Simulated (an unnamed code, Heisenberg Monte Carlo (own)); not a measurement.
# CrCuO2: checking a spin model with pencil and paper

Given the computed couplings of CrCuO2, work out by hand what they imply, and check the program's own numbers.

Program: the unnamed code. Level of theory: PBE with U = 3.5 eV on Cr d and U = 6 eV on Cu d; plane-wave spin-polarised DFT, collinear, default PAW files, exchange couplings from one run's states. Results are calculated unless marked as measured.

**What experiment says.**

“Influence of Mg, Ag and Al substitutions on the magnetic excitations in the triangular-lattice antiferromagnet CuCrO2” (2012, arxiv:1208.6353) reports for CuCrO2, delafossite, rhombohedral, by specific heat (polycrystalline, solid-state reaction): ordering temperature (Neel temperature of 3D antiferromagnetic order) 24 K.

In doubt: couplings from runs with rigid moments are approximate, which bears on exchange couplings and what follows from them.

### 1. Starting point

The structure is trigonal, space group R-3m (No. 166). Conventional cell: a = 2.973 Å, b = 2.973 Å, c = 17.100 Å, α = 90.00°, β = 90.00°, γ = 120.00°. Nearest to Cr lie 6 O at 1.99 Å. Nearest to Cu lie 2 O at 1.85 Å. Nearest to O lie 1 Cu at 1.85 Å and 3 Cr at 1.99 Å. Farther neighbours and most contacts between anions are not listed.

### 2. Given

input.yaml

```yaml
crystal:
  lattice:
    - [2.9734, 1.7166932904, 11.4]
    - [0.0, 1.7166932904, 11.4]
    - [1.4867, -0.8583466452, 11.4]
  atoms:
    - { symbol: Cr, position: [0.75, 0.5, 0.5], spin: 2.5 }
    - { symbol: Cr, position: [0.25, 0.5, 0.5], spin: -2.5 }
    - { symbol: Cu, position: [0.0, 0.0, 0.0] }
    - { symbol: Cu, position: [0.5, 0.0, 0.0] }
    - { symbol: O, position: [0.94604, 0.10792, 0.10792] }
    - { symbol: O, position: [0.44604, 0.10792, 0.10792] }
    - { symbol: O, position: [0.55396, 0.89208, 0.89208] }
    - { symbol: O, position: [0.05396, 0.89208, 0.89208] }
magnetization:
  spin_polarized: true
kpoints:
  mp_grid: { grid: [5, 10, 10] }
  band_path:
    path:
      - [0.0, 0.0, 0.0]
      - [0.5, 0.5, 0.5]
      - [1.1591078387, 0.8295539193, 0.5]
      - [0.8408921613, 0.5, 0.1704460807]
      - [0.5, 0.5, 0.0]
      - [0.0, 0.0, 0.0]
      - [0.6704460807, 0.3352230403, 0.0]
    npoints: 11
hamiltonian:
  xc: pbe
  hubbard:
    sites:
      - { species: Cr, l: d, u_eff: 3.5 }
      - { species: Cu, l: d, u_eff: 6.0 }
scf:
  occupations: { method: fermi_dirac, width: 0.1 }
  lower_state_search: "off"
output:
  write_bands: true
  eigenstates:
    nscf_kmesh: { grid: [5, 10, 10] }
    top_band: c67
    exchange_couplings: { magnetic: [{ species: Cr }], moments: rigid }
checkpoint:
  read: ground.run
```

On the command line:

```bash
$ dft run input.yaml --threads 2 --pin off --max-ram 5120MiB --backend cpu --events-out ev --progress --plain --runs-dir out
```

Numbers of over 12 decimals in the logs are rounded to 6 here.

What it wrote:

```text
[...]
k-point 1 ↑: bands = [... 41 lower, 9.3029, 9.6044, 9.9106, 10.0605, 13.7186, 14.2310, 14.6499, 14.7146, ... 8 higher]
  k-point 2 ↑: bands = [... 41 lower, 9.2180, 9.5064, 10.0305, 10.1436, 13.5292, 14.0646, 14.5930, 14.6130, ... 8 higher]
  k-point 57 ↓: bands = [... 41 lower, 9.2852, 9.7929, 10.1832, 10.5069, 14.0158, 14.1352, 14.6470, 14.8119, ... 8 higher]
Occupation matrices written to <dir>
[key lines of the parts left out:]
SCF converged after 2 iterations
Magnetization: -0.0000 μB (45.0000 up, 45.0000 down)
Free energy (F): -22271.570323 eV
Fermi energy:    11.940071 eV
```

Run time: 2.6 min. Hardware: 2 threads of Intel Xeon Platinum 8488C (Sapphire Rapids), shared host; peak memory 1.6 GiB; 5.1 min of CPU time.

This run about the antiferromagnetic state, at rigid moments, gave the couplings below. The convention is E = −Σ J_ij e_i·e_j over ordered pairs of unit vectors, so every pair counts twice and J > 0 favours parallel moments. The Cr atoms that carry the moments see the same couplings, so one of them stands for all; s is +1 for neighbours whose moment is parallel in this state and −1 for opposed ones.

```tsv
distance (Å)	neighbours z	s	J (meV)
2.97	6	+1	0.683
5.15	6	+1	0.0603
5.95	6	+1	-0.173
5.95	6	-1	0.00369
6.65	6	-1	-0.0238
7.29	12	-1	-0.0337
```

Shells beyond 7.29 Å are left out: from this cut on the running sum stays, over the next shells, within 2.5 % of the sum out to 11.5 Å, so closeness to the program's value is partly built in; the exercise shows the formula.

### 3. Mean-field temperature

In mean field each spin sees h = 2 J₀ m along its own direction, with J₀ = Σ z s J (the 2 comes from counting each pair twice). For classical unit spins m = coth x − 1/x with x = h/k_BT, which is x/3 for small x, so order sets in at k_BT = 2 J₀/3.

| distance (Å) | z × s × J | term (meV) | running J₀ (meV) | 2 J₀/3k_B (K) |
| --- | --- | --- | --- | --- |
| 2.97 | 6 × (+1) × (0.683) | 4.10 | 4.10 | 31.7 |
| 5.15 | 6 × (+1) × (0.0603) | 0.362 | 4.46 | 34.5 |
| 5.95 | 6 × (+1) × (-0.173) | -1.04 | 3.42 | 26.5 |
| 5.95 | 6 × (-1) × (0.00369) | -0.0221 | 3.40 | 26.3 |
| 6.65 | 6 × (-1) × (-0.0238) | 0.143 | 3.54 | 27.4 |
| 7.29 | 12 × (-1) × (-0.0337) | 0.404 | 3.95 | 30.5 |

With k_B = 0.08617 meV/K: T = 2 × 3.947 / (3 × 0.08617) = 30.5 K. The program, summing all shells, gives 30.6 K.

### 4. What came out

| Quantity | Value |
| --- | --- |
| J₀ from the table | 3.95 meV |
| mean-field temperature by hand | 30.5 K |
| mean-field temperature of the program | 30.6 K |

In words: The table gives J₀ = 3.95 meV and a mean-field temperature of 30.5 K, 0.20 % from the program's value. Summed by distance, the neighbours at 2.97 Å support the order most, with 4.10 meV. The negative terms, 2 of 6, work against the order and lower J₀ by 1.06 meV together. Fluctuations lower the estimate: 17.0 K by Tyablikov and 18.3 K by Monte Carlo (own code), smoothed heat-capacity peak, against 30.6 K in mean field.

What this leaves open: The temperatures are classical; quantum spins would order higher, so which level comes nearest to experiment can rest on a cancellation. On simple test lattices, Monte Carlo cells of this size put the heat-capacity peak about 5 % under the transition. This exercise is set only for crystals whose listed pairs give the program's mean-field value within 4 %, so that agreement is no test of the method. Temperatures are for classical spins of fixed length. Couplings at rigid moments can miss size and sign. The cell is a database entry; whether it is the phase that this substance takes at low temperature was not checked, so the results belong to this structure alone. The program's own search for lower states was off in the run that this rests on.

Computed beside measured:

| quantity | measured | mean field, by hand | Tyablikov | Monte Carlo (own code), smoothed heat-capacity peak |
| --- | --- | --- | --- | --- |
| ordering temperature (K) | 24 | 30.5 (+27.2 %) | 17.0 (-29.2 %) | 18.3 (-23.8 %) |

Measured values from arxiv:1208.6353 (2012).

How well it matches: For the ordering temperature, of the levels listed nearest comes Monte Carlo (own code), smoothed heat-capacity peak (-23.8 %) and farthest Tyablikov (-29.2 %). No cell relaxation is part of this session.

[Logs and program files are shortened in this print: banners, set-up blocks, solver, clock and traceback lines can be left out without a mark of their own.]

[Logs are printed without paths, hosts, clocks, repeated set-up lines and the standing remarks that a program may print on its own settings, such as how far it seeks lower states.]

[Hosts, paths, dates, database ids (printed as entryN), source tags and the programs' standing remarks are cut or masked in the printed files.]

[Where a cell is said to come from a database of computed structures, the database is the Materials Project.]
